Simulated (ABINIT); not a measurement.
**Quasiparticle gap of GeS (Pnma) in ABINIT**

How does a plane-wave GW calculation on GeS (Pnma) run from the first input to the gap?

Main program and level: ABINIT 10.8.3; PBE and many-body steps on it, plane waves.

**Experimental background.**

- Gap 1.78 eV: optical gap: neutral exciton X, direct transition at Gamma, polarized along armchair; exciton binding not added; photoluminescence and reflectance contrast; 5 K; bulk crystal (“Anisotropic Optical and Vibrational Properties of GeS”, 2021, pmc:8624986).

- Gap 1.778 eV: optical gap: free neutral exciton (X) energy extrapolated to 0 K, armchair polarized, from PL; temperature-dependent photoluminescence, O'Donnell fit; 0 K; bulk crystal (about 50 nm thick flake encapsulated in h-BN) (“Optical properties of orthorhombic germanium sulfide: Unveiling the Anisotropic Nature of Wannier Exciton”, 2023, arxiv:2305.00174).

This is a report of a sequence of runs, with most program output left out.

## (1) The structure

Symmetry: Pnma, No. 62, orthorhombic system. Conventional cell: a = 10.481 Å, b = 3.646 Å, c = 4.299 Å, α = 90.00°, β = 90.00°, γ = 90.00°. Nearest to Ge lie 3 S at 2.44 to 2.45 Å. Nearest to S lie 3 Ge at 2.44 to 2.45 Å. Farther neighbours and most contacts between anions are not listed.

The cell and positions come from the Crystallography Open Database and are kept as given unless a step says otherwise.

## (2) Ground state

This step: ABINIT 10.8.3; DFT, PBE, plane waves, norm-conserving pseudopotentials.

The ground-state density comes first.

Contents of run.abi:

```
acell 3*1.0 Angstrom
rprim 
  10.481000000000 0.000000000000 0.000000000000
  0.000000000000 3.646000000000 0.000000000000
  0.000000000000 0.000000000000 4.299000000000
ntypat 2
znucl 32 16
natom 8
typat 1 1 1 1 2 2 2 2
xred 
  0.122100000000 0.250000000000 0.127700000000
  0.377900000000 0.750000000000 0.627700000000
  0.622100000000 0.250000000000 0.372300000000
  0.877900000000 0.750000000000 0.872300000000
  0.849500000000 0.250000000000 0.502300000000
  0.650500000000 0.750000000000 0.002300000000
  0.349500000000 0.250000000000 0.997700000000
  0.150500000000 0.750000000000 0.497700000000
pp_dirpath "pseudos"
pseudos "Ge.upf, S.upf"
ecut 56
ngkpt 2 4 4
nshiftk 1
shiftk 0 0 0
kptopt 1
chksymbreak 0
nband 64
occopt 1
tolvrs 1e-08
nstep 60
prtwf 0
indata_prefix "in"
outdata_prefix "out"
tmpdata_prefix "tmp"
```

Started as:

```bash
OMP_NUM_THREADS=1 mpirun -n 4 abinit run.abi > log
```

The job ended after 6.3 min (4 MPI ranks of Arm Neoverse V2, shared host; peak memory 1 GiB).

Numbers from this step:

* total energy: -31637.9126 eV
* gap: 1.131 eV
* k of the valence top: 0, 0, 0
* k of the conduction bottom: 0, 0, 0
* least direct gap: 1.131 eV
* pressure: 1.718 GPa

The gap is direct, at Γ.

The cutoff was set for levels, not for stress, so the pressure can be off by some GPa.

## (3) Bands along the symmetry lines

The cheap functional maps the bands first; the places of the edges decide which points the dearer methods must see.

run.abi, as its differences from that of step 2:

```diff
@@ -21,12 +21,54 @@
 ecut 56
-ngkpt 2 4 4
-nshiftk 1
-shiftk 0 0 0
-kptopt 1
-chksymbreak 0
-nband 64
-occopt 1
-tolvrs 1e-08
-nstep 60
+iscf -2
+irdden 1
+kptopt 0
+nkpt 40
+kpt 
+  0.00000000 0.00000000 0.00000000
+  0.16666667 0.00000000 0.00000000
+  0.33333333 0.00000000 0.00000000
+  0.50000000 0.00000000 0.00000000
+  0.50000000 0.16666667 0.00000000
+  0.50000000 0.33333333 0.00000000
+  0.50000000 0.50000000 0.00000000
+  0.33333333 0.50000000 0.00000000
+  0.16666667 0.50000000 0.00000000
+  0.00000000 0.50000000 0.00000000
+  0.00000000 0.33333333 0.00000000
+  0.00000000 0.16666667 0.00000000
+  0.00000000 0.00000000 0.00000000
+  0.00000000 0.00000000 0.16666667
+  0.00000000 0.00000000 0.33333333
+  0.00000000 0.00000000 0.50000000
+  0.16666667 0.00000000 0.50000000
+  0.33333333 0.00000000 0.50000000
+  0.50000000 0.00000000 0.50000000
+  0.50000000 0.16666667 0.50000000
+  0.50000000 0.33333333 0.50000000
+  0.50000000 0.50000000 0.50000000
+  0.33333333 0.50000000 0.50000000
+  0.16666667 0.50000000 0.50000000
+  0.00000000 0.50000000 0.50000000
+  0.00000000 0.33333333 0.50000000
+  0.00000000 0.16666667 0.50000000
+  0.00000000 0.00000000 0.50000000
+  0.50000000 0.00000000 0.00000000
+  0.50000000 0.00000000 0.16666667
+  0.50000000 0.00000000 0.33333333
+  0.50000000 0.00000000 0.50000000
+  0.00000000 0.50000000 0.00000000
+  0.00000000 0.50000000 0.16666667
+  0.00000000 0.50000000 0.33333333
+  0.00000000 0.50000000 0.50000000
+  0.50000000 0.50000000 0.00000000
+  0.50000000 0.50000000 0.16666667
+  0.50000000 0.50000000 0.33333333
+  0.50000000 0.50000000 0.50000000
+istwfk *1
+nband 69
+nbdbuf 8
+tolwfr 1e-07
+nstep 50
 prtwf 0
+prtvol 0
 indata_prefix "in"
```

Wall time 5.2 min (4 MPI ranks); peak memory 1.4 GiB.

Numbers from this step:

```yaml
gap: 1.131 eV
k_of_the_valence_top: 0, 0, 0
k_of_the_conduction_bottom: 0, 0, 0
least_direct_gap: 1.131 eV
```

The gap is 1.131 eV, as in the run before at this level.

The electronic bands at the labelled points (eV, zero at the top of the highest filled band):

```csv
point,band 53,band 54,band 55,band 56,band 57,band 58,band 59,band 60
Γ,-1.66,-0.85,-0.84,0.00,1.13,2.58,2.79,3.06
X,-1.90,-1.90,-0.36,-0.36,2.42,2.42,2.63,2.63
S,-1.48,-1.48,-1.48,-1.48,1.84,1.84,1.84,1.84
Y,-1.45,-1.45,-1.11,-1.11,1.56,1.56,1.60,1.60
Γ,-1.66,-0.85,-0.84,0.00,1.13,2.58,2.79,3.06
Z,-0.95,-0.95,-0.18,-0.18,1.74,1.74,2.61,2.61
U,-0.73,-0.73,-0.21,-0.21,1.72,1.72,2.47,2.47
R,-1.44,-1.44,-1.44,-1.44,2.85,2.85,2.85,2.85
T,-2.17,-2.17,-1.38,-1.38,3.16,3.16,3.33,3.33
Z,-0.95,-0.95,-0.18,-0.18,1.74,1.74,2.61,2.61
jump to X,-1.90,-1.90,-0.36,-0.36,2.42,2.42,2.63,2.63
U,-0.73,-0.73,-0.21,-0.21,1.72,1.72,2.47,2.47
jump to Y,-1.45,-1.45,-1.11,-1.11,1.56,1.56,1.60,1.60
T,-2.17,-2.17,-1.38,-1.38,3.16,3.16,3.33,3.33
jump to S,-1.48,-1.48,-1.48,-1.48,1.84,1.84,1.84,1.84
R,-1.44,-1.44,-1.44,-1.44,2.85,2.85,2.85,2.85
```

## (4) Empty states on the mesh, 1×4×2 mesh, 286 bands

The sums over transitions need many empty states on a uniform mesh; this step solves for them.

Contents of run.abi:

```
acell 3*1.0 Angstrom
rprim 
  10.481000000000 0.000000000000 0.000000000000
  0.000000000000 3.646000000000 0.000000000000
  0.000000000000 0.000000000000 4.299000000000
ntypat 2
znucl 32 16
natom 8
typat 1 1 1 1 2 2 2 2
xred 
  0.122100000000 0.250000000000 0.127700000000
  0.377900000000 0.750000000000 0.627700000000
  0.622100000000 0.250000000000 0.372300000000
  0.877900000000 0.750000000000 0.872300000000
  0.849500000000 0.250000000000 0.502300000000
  0.650500000000 0.750000000000 0.002300000000
  0.349500000000 0.250000000000 0.997700000000
  0.150500000000 0.750000000000 0.497700000000
pp_dirpath "pseudos"
pseudos "Ge.upf, S.upf"
ecut 56
ngkpt 1 4 2
nshiftk 1
shiftk 0 0 0
kptopt 1
chksymbreak 0
iscf -2
irdden 1
istwfk *1
nband 286
nbdbuf 26
tolwfr 1e-09
nstep 60
prtvol 0
indata_prefix "in"
outdata_prefix "out"
tmpdata_prefix "tmp"
```

Elapsed: 9.3 min, on 4 MPI ranks; peak memory 1.1 GiB; 37 min of CPU time.

This step gave:

```yaml
gap: 1.131 eV
k_of_the_valence_top: 0, 0, 0
k_of_the_conduction_bottom: 0, 0, 0
least_direct_gap: 1.131 eV
k_points_computed: 6
lowest_point_of_the_top_converged_band_above_the_valence_top: 56.6405 eV
```

On this mesh the gap is 1.131 eV.

## (5) Screening, 1×4×2 mesh, 260 bands, screening to 149.7 eV

The RPA dielectric matrix is built and inverted for each q.

This step: RPA screening on PBE, plane waves, norm-conserving pseudopotentials.

run.abi, as its differences from that of step 4:

```diff
@@ -26,10 +26,11 @@
 chksymbreak 0
-iscf -2
-irdden 1
 istwfk *1
-nband 286
-nbdbuf 26
-tolwfr 1e-09
-nstep 60
-prtvol 0
+occopt 1
+irdwfk 1
+optdriver 3
+nband 260
+ecuteps 5.5
+inclvkb 2
+awtr 1
+symchi 1
 indata_prefix "in"
```

Wall time 11 min (4 MPI ranks); peak memory 6 GiB.

Numbers from this step:

```yaml
eps_infinity_with_local_fields_on_this_mesh_along_the_program_s_q_direction: 11.87
the_same_without_local_fields: 13.76
plasma_frequency: 30.66 eV
plane_waves_in_the_screening_matrix: 695
```

Local fields lower ε∞ by 14 %. On a Γ-centred mesh this coarse the value itself is usually too large, while a short band sum pulls it down.

## (6) Self-energy, 1×4×2 mesh, 260 bands, screening to 149.7 eV

The self-energy is evaluated for the states that the input lists, and the levels follow from it, in one-shot runs by the linearised quasiparticle equation.

This step: G0W0 on PBE, plane waves, norm-conserving pseudopotentials.

run.abi, as its differences from that of step 5:

```diff
@@ -29,8 +29,21 @@
 irdwfk 1
-optdriver 3
+optdriver 4
 nband 260
+gwcalctyp 0
+ecutsigx 56
+symsigma 1
+nkptgw 4
+kptgw 
+  0.0000000000 0.0000000000 0.0000000000
+  0.0000000000 0.5000000000 0.0000000000
+  0.0000000000 0.0000000000 0.5000000000
+  0.0000000000 0.5000000000 0.5000000000
+bdgw 
+  55 58
+  55 58
+  55 58
+  55 58
 ecuteps 5.5
-inclvkb 2
-awtr 1
-symchi 1
+irdscr 1
+ppmodel 1
 indata_prefix "in"
```

The job ended after 2.2 min (4 MPI ranks; peak memory 4.6 GiB; 8.6 min of CPU time).

Numbers from this step:

```
G0W0 gap on the mesh                         : 1.686 eV
starting gap on the mesh                     : 1.131 eV
k of the valence top                         : 0, 0, 0
k of the conduction bottom                   : 0, 0, 0
Z at the valence top                         : 0.773
Z at the conduction bottom                   : 0.792
least direct G0W0 gap on the computed points : 1.686 eV
```

The gap on the mesh goes from 1.13 eV to 1.69 eV, a correction of +0.56 eV.

Limits: finite bands, cutoff and mesh; no spin-orbit coupling; coarse k mesh. v1 is the top filled band, c1 the lowest empty one. The levels before and after the correction (eV, zero at the valence-band top of each column):

```csv
,conduction bottom,valence top
Kohn-Sham,1.13,0.00
G0W0,1.69,0.00
```

```csv
,level,energy (eV)
Kohn-Sham,Γ v2,-0.840
Kohn-Sham,Γ v1,0.000
Kohn-Sham,Γ c1,1.131
Kohn-Sham,Γ c2,2.585
G0W0,Γ v2,-0.945
G0W0,Γ v1,0.000
G0W0,Γ c1,1.686
G0W0,Γ c2,3.104
```

## (7) Where the time went

Times are wall times on 4 MPI ranks of Arm Neoverse V2, shared host, good to a factor of about two.

```csv
step,time,share,memory (GiB)
ground state,6.3 min,18 %,1
bands along the symmetry lines,5.2 min,15 %,1.4
empty states on the mesh,9.3 min,27 %,1.1
screening,11 min,32 %,6.0
self-energy,2.2 min,6 %,4.6
```

## (8) Results

```json
{
  "PBE gap": "1.13 eV, direct",
  "G0W0 gap on the mesh": "1.69 eV",
  "GW settings": "1×4×2 mesh, 260 bands, screening to 149.7 eV, Godby-Needs plasmon pole",
  "known limits": "not at the basis limit; no spin-orbit coupling; coarse k mesh"
}
```

In words: G0W0 moves the gap on the mesh from 1.13 eV to 1.69 eV (+0.56 eV), with Z of 0.77 and 0.79 at the edges. Local fields lower the RPA ε∞ on this mesh from 13.76 to 11.87; a Γ-centred mesh this coarse tends to raise both, most where the direct gap is narrow, while a short band sum lowers them. Against experiment, by G0W0@PBE: the direct gap of 1.69 eV lies −0.09 eV from the measured 1.78 eV (exciton, 5 K, 2021); the direct gap of 1.69 eV lies −0.09 eV from the measured 1.778 eV (exciton, 0 K, encapsulated, 2023). An exciton line or allowed optical edge lies below the quasiparticle gap by the binding energy; a forbidden edge can push the onset above it. The calculation has static nuclei and no excitons; a measured gap holds zero-point and thermal motion, which mostly lowers it. Bands and cutoff are finite, so the gap is not at the basis limit. The miss can reach some tenths of an eV and take either sign; the mesh is an error of its own. The 1×4×2 mesh is coarse for this cell, which bears on the long-range parts of exchange and screening. The many-body steps are scalar-relativistic: spin-orbit coupling is not in them.

[Paths, hosts, dates, memory and timing lines, banners, echoed tables and standing remarks are left out of the program output.]

[Logs are printed without paths, hosts, clocks, repeated set-up lines and the standing remarks that a program may print on its own settings, such as how far it seeks lower states.]

[Runs of the session that timed out or met a known fault of the program may be left out.]

[Hosts, paths, dates, database ids (printed as entryN), source tags and the programs' standing remarks are cut or masked in the printed files.]

[G0W0 gaps are taken among the corrected bands and points alone; a level outside them can change the order at an edge.]

[Where the unnamed code stands beside ABINIT at settings called matched, ABINIT's density can come from a denser mesh and the files from another edition; pairs whose starting gaps differed by over 0.03 eV were left out, so agreement reads better than it is.]
